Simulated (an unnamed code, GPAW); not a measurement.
**Optical response of a layer of NiO2 (model structure)**

A sheet has no bulk dielectric constant, so the results for NiO2 (model structure) are given per area. The cell was made here by substitution or stacking, whether or not such a phase is known. The cell is first relaxed with the unnamed code.

Method: DFT, PBE, plane-wave PAW (GPAW data sets), scalar-relativistic, RPA, optical limit, in GPAW 26.7.0.

Most raw output is cut from this account.

### 1. The structure

The cell holds 3 atoms: 1 Ni and 2 O. Cell: a = 2.617 Å, b = 2.617 Å, c = 27.528 Å, α = 90.0°, β = 90.0°, γ = 60.0°. All S replaced by O in a single layer of NiS2. Vacuum lies along c. The height across the vacuum is the one that the program set for its solve, not the one typed.

### 2. Relaxation

Spectra hang on bond lengths, so the cell is first brought to its minimum.

This step: DFT, PBE, plane-wave PAW, default files, scalar-relativistic, relaxation (unnamed code).

Input file input.yaml:

```yaml
crystal:
  lattice:
    - [2.6170470187, 0.0, 0.0]
    - [1.3085235094, 2.2664292011, 0.0]
    - [0.0, 0.0, 18.36015207]
  atoms:
    - { symbol: Ni, position: [0.3333333333, 0.3333333333, 0.5], spin: 1.0 }
    - { symbol: O, position: [0.0, 0.0, 0.55076472] }
    - { symbol: O, position: [0.6666666667, 0.6666666667, 0.44923528] }
  periodic: [true, true, false]
magnetization:
  spin_polarized: true
kpoints:
  mp_grid: { grid: [10, 10, 1] }
scf:
  occupations: { method: fermi_dirac, width: 0.05 }
hamiltonian:
  xc: pbe
output:
  forces: true
  stress: true
  write_density: true
  write_potential: true
  elf: true
  volumetric_format: npy
relax:
  f_tol: 0.02
  max_steps: 50
  cell: {}
```

The run is started by

```console
dft run input.yaml --threads 1 --pin off --max-ram 4096MiB --backend cpu --events-out ev --progress --plain --runs-dir out
```

Run time: 77 s. Hardware: 1 thread of Arm Neoverse V1, shared host; peak memory 0.47 GiB.

With the open boundary the program solves in a cell lengthened to 27.5 Å along the normal; volumes below are of that cell.

Relaxation path:

```
step  energy less that of the first step (eV)  largest force component (eV/Å)  volume (Å³)
   1                                   0.0000                          2.5637       163.28
   2                                  -0.4436                          1.4070       172.92
   3                                  -0.6486                          0.3414       184.33
   4                                  -0.6559                          0.0787       186.46
   5                                  -0.6561                          0.0037       186.58
  6*                                  -0.7120                          0.0127       186.58
   7                                  -0.7145                          0.0114       189.11
   8                                  -0.7141                          0.0018       189.63
  9*                                  -0.7172                          0.0020       189.63
```

Relaxation steps marked * repeat the geometry before them on a plane-wave basis chosen anew for their cell, so energy and pressure can jump there.

Forces are held to the 12 operations that the run works with; a distortion that breaks them can't arise in this run.

```
cell as run  before  after  change
      a (Å)   2.617  2.820  +7.8 %
      b (Å)   2.617  2.820  +7.8 %
```

The atoms that moved most (Å, along periodic axes as changes of fractional coordinates times the final cell, across vacuum about the mean position):

```
atom     dx     dy      dz  length
  O3  0.000  0.000  -0.010   0.010
  O2  0.000  0.000   0.010   0.010
```

Final coordinates:

```xyz
3
Lattice="2.8203 0.0000 0.0000 1.4102 2.4425 0.0000 0.0000 0.0000 27.5282" Properties=species:S:1:pos:R:3
Ni    1.4102    0.8142    9.1801
O     0.0000    0.0000   10.1223
O     2.8203    1.6283    8.2379
```

The relaxation ends with a largest force component of 0.0020 eV/Å. No moment survives the cycle: this start ends non-magnetic.

### 3. Ground state

First the ground state: is it a metal or has it a gap?

This step: DFT, PBE, plane-wave PAW (GPAW data sets), scalar-relativistic, ground state (GPAW 26.7.0).

The cell differs from the one that the last finished run ended in (c 27.528 → 18.360 Å).

Input file gs.py:

```python
from ase import Atoms
from ase.dft.bandgap import bandgap
from gpaw import GPAW, PW, FermiDirac

atoms = Atoms(['Ni', 'O', 'O'],
              cell=[[2.820346039302, -0.000000000029, 0.000000000000],
                    [1.410173019676, 2.442491317484, 0.000000000000],
                    [0.000000000000, 0.000000000000, 18.360152070000]],
              scaled_positions=[[0.333333333333, 0.333333333333, 0.500000000000],
                                [1.000000000000, 0.000000000000, 0.551318638800],
                                [0.666666666667, 0.666666666667, 0.448681361200]],
              pbc=[True, True, False])
atoms.set_initial_magnetic_moments([1.0, 0.0, 0.0])
atoms.calc = GPAW(mode=PW(400), xc='PBE', kpts={'size': (9, 9, 1), 'gamma': True},
                  occupations=FermiDirac(0.05), maxiter=150, txt='gs.txt')
print('energy (eV)', atoms.get_potential_energy())
print('Fermi level (eV)', atoms.calc.get_fermi_level())
print('valence electrons', atoms.calc.get_number_of_electrons())
print('gap (eV)', bandgap(atoms.calc, output=None)[0])
print('direct gap (eV)', bandgap(atoms.calc, direct=True, output=None)[0])
print('moments', atoms.get_magnetic_moments().round(3).tolist())
atoms.calc.write('gs.gpw')
```

The run is started by

```console
OMP_NUM_THREADS=1 python gs.py
```

Read-outs, printed or worked out from the files:

* energy: -15.94 eV
* Fermi energy: -4.605 eV
* gap on the k-mesh: 1.378 eV
* direct gap on the mesh: 1.512 eV
* electrons: 28

There is a gap, 1.38 eV on this mesh (points off the mesh can give less), so no carriers' term is needed.

### 4. Bands for the response

The response needs many more empty bands than the density does.

This step: DFT, PBE, plane-wave PAW (GPAW data sets), scalar-relativistic, bands at fixed density (GPAW 26.7.0).

Input file nscf.py:

```python
from ase.dft.bandgap import bandgap
from gpaw import GPAW, FermiDirac

calc = GPAW('gs.gpw').fixed_density(kpts={'size': (26, 26, 1), 'gamma': True}, nbands=48, convergence={'bands': 42},
                                    occupations=FermiDirac(0.001), txt='nscf.txt')
print('gap (eV)', bandgap(calc, output=None)[0])
print('direct gap (eV)', bandgap(calc, direct=True, output=None)[0])
print('top band over the Fermi level (eV)', min(calc.get_eigenvalues(kpt=k)[41] for k in range(len(calc.get_ibz_k_points()))) - calc.get_fermi_level())
calc.write('full.gpw', mode='all')
```

The run is started by

```console
OMP_NUM_THREADS=1 python nscf.py
```

Read-outs, printed or worked out from the files:

- gap on the k-mesh: 1.311 eV
- direct gap on the mesh: 1.510 eV

### 5. Dielectric function, RPA

Local fields let the induced charge screen the field inside the cell, which as a rule lowers ε, most along directions where the density is uneven.

This step: DFT, PBE, plane-wave PAW (GPAW data sets), scalar-relativistic, RPA, optical limit (GPAW 26.7.0).

Input file df.py:

```python
from gpaw.response.df import DielectricFunction

df = DielectricFunction('full.gpw', frequencies={'type': 'nonlinear', 'domega0': 0.03, 'omega2': 8},
                        ecut=50,
                        eta=0.05,
                        nbands=42,
                        truncation='2D',
                        txt='df.txt')
for direction in ['x', 'z']:
    df.get_polarizability(xc='RPA', direction=direction, filename=f'df_{direction}.csv')
```

The run is started by

```console
OMP_NUM_THREADS=1 python df.py
```

Read-outs, printed or worked out from the files:

* static polarisability along x: 4.495 Å

Some rows of df_x.csv (energy; Re and Im without local fields; Re and Im with them):

```text
0.000000, 4.699543, 0.000000, 4.494680, 0.000000
0.555532, 4.957346, 0.050055, 4.735683, 0.046757
1.143969, 6.174230, 0.194521, 5.869017, 0.180693
1.768324, 10.303467, 5.014045, 9.659345, 4.551042
2.431988, -0.646392, 7.601621, -0.304376, 7.319228
3.138794, -1.950773, 3.921905, -1.741132, 3.895928
3.893091, -0.070903, 2.741224, 0.095433, 2.611843
4.699832, -1.544570, 1.256361, -1.530895, 1.309314
5.564682, -1.373370, 0.668008, -1.396647, 0.728231
6.494155, -0.808974, 0.654607, -0.812290, 0.674500
7.495775, -0.799844, 0.238295, -0.824432, 0.247825
8.578281, -0.315326, 0.135242, -0.329723, 0.139818
9.751884, -0.048138, 0.138129, -0.064050, 0.142256
11.028587, 0.048900, 0.238186, 0.025490, 0.243254
12.422601, 0.201390, 0.396594, 0.163899, 0.394240
13.950874, 0.293932, 0.385947, 0.239555, 0.370831
15.633783, 0.307919, 0.685910, 0.248543, 0.629176
17.496047, -0.128941, 0.814479, -0.119184, 0.702522
19.567954, -0.116120, 0.700291, -0.097565, 0.498205
21.887015, -0.326275, 0.494000, -0.188352, 0.538864
```

The absorbance of the free sheet, E ∥ x has structure finer than the step of the table below, so its rows give means over 0.5 eV, whole bins alone (the curve runs from 0 to 22.2 eV). Peaks (eV: height): 2.24: 15.2, 4.07: 11.1, 5.22: 7.38, 6.99: 5.43, 16.75: 9.22.

Sum at mesh points, not converged in k; values under the direct gap are tails of Lorentzian lines. The absorbance of the free sheet, E ∥ x by photon energy; means over each step:

```
photon energy (eV)  absorbance of the free sheet, E ∥ x (%)
               0.5                                   0.0149
               1.0                                   0.0913
               1.5                                     1.58
               2.0                                     9.52
               2.5                                     10.9
               3.0                                     8.43
               3.5                                     5.82
               4.0                                     7.76
               4.5                                     5.02
               5.0                                     4.81
               5.5                                     3.77
               6.0                                     3.25
               6.5                                     2.76
               7.0                                     4.01
               7.5                                     1.25
               8.0                                     1.10
               8.5                                    0.857
               9.0                                     1.00
               9.5                                    0.877
              10.0                                    0.986
              10.5                                     2.06
              11.0                                     1.67
              11.5                                     1.56
              12.0                                     1.79
              12.5                                     2.73
              13.0                                     2.89
              13.5                                     2.78
              14.0                                     3.18
              14.5                                     3.94
              15.0                                     4.27
              15.5                                     5.13
              16.0                                     6.16
              16.5                                     7.69
              17.0                                     7.94
              17.5                                     7.31
              18.0                                     6.50
              18.5                                     6.03
              19.0                                     5.88
              19.5                                     5.81
              20.0                                     6.02
              20.5                                     6.07
              21.0                                     6.11
              21.5                                     6.25
```

The Im polarisability per area has structure finer than the step of the table below, so its rows give means over 0.5 eV, whole bins alone (the curve runs from 0 to 22.2 eV). Peaks (eV: height): E ∥ x 2.24: 12.7, 4.07: 4.82; E ∥ z 2.78: 0.145, 5.22: 0.0776, 10.03: 0.539, 21.62: 0.201.

Sum at mesh points, not converged in k; values under the direct gap are tails of Lorentzian lines. Im polarisability per area against photon energy; means over each step:

```
photon energy (eV)  E ∥ x (Å)  E ∥ z (Å)
               0.5     0.0424     4.0e-4
               1.0      0.137    0.00116
               1.5       1.59     0.0120
               2.0       8.24     0.0503
               2.5       7.84     0.0951
               3.0       4.90     0.0842
               3.5       2.80     0.0290
               4.0       3.31     0.0178
               4.5       1.87    0.00463
               5.0       1.58     0.0403
               5.5       1.14     0.0266
               6.0      0.880     0.0398
               6.5      0.689     0.0245
               7.0      0.944     0.0162
               7.5      0.268     0.0126
               8.0      0.217     0.0238
               8.5      0.160     0.0453
               9.0      0.177     0.0543
               9.5      0.146      0.171
              10.0      0.156      0.431
              10.5      0.315      0.140
              11.0      0.243      0.121
              11.5      0.216      0.123
              12.0      0.239     0.0948
              12.5      0.353     0.0665
              13.0      0.360     0.0804
              13.5      0.332     0.0851
              14.0      0.368     0.0830
              14.5      0.444     0.0946
              15.0      0.467      0.106
              15.5      0.548      0.114
              16.0      0.645      0.114
              16.5      0.795      0.116
              17.0      0.799      0.116
              17.5      0.709      0.108
              18.0      0.608      0.117
              18.5      0.546     0.0911
              19.0      0.517      0.115
              19.5      0.498      0.136
              20.0      0.504      0.143
              20.5      0.495      0.160
              21.0      0.487      0.147
              21.5      0.488      0.172
```

### 6. Outcome

```yaml
static_polarisability_along_x: 4.49 Å
```

**Reading.** At this level (PBE, RPA) the NiO2 sheet has a static in-plane polarisability of 4.49 Å and absorbs 15.1 % of green light at normal incidence. On the mesh the gap is 1.31 eV and the least direct gap 1.51 eV, so on this mesh the band edges lie at different points. Excitons and phonon-assisted transitions are missing; PBE gaps are as a rule too small, which pulls the onset down and the polarisability up. The magnetic state comes from one start and need not be the lowest. The curves end at 22 eV, about where the summed bands run out. GPAW gives the polarisability directly, with the Coulomb interaction cut off across the sheet. The mesh misses the corner K of the hexagonal zone, so gaps read from it can be too wide where band edges lie there. In this version of GPAW the matrix elements of the optical limit are incomplete, which can lower ε − 1 by up to a tenth where first-row anions or d states rule, and shift it by more in d metals. The sum runs over mesh points 0.10 Å⁻¹ apart with no interpolation, so peaks are partly noise of the mesh and static values carry its error. Besides steps told in other documents, this task had 1 step that the program refused or didn't finish; those not told in a step above aren't shown.

[Machine, clock and banner lines and Python warnings are left out of the logs.]

[Logs are printed without paths, hosts, clocks, repeated set-up lines and the standing remarks that a program may print on its own settings, such as how far it seeks lower states.]

[Hosts, paths, dates, database ids (printed as entryN), source tags and the programs' standing remarks are cut or masked in the printed files.]
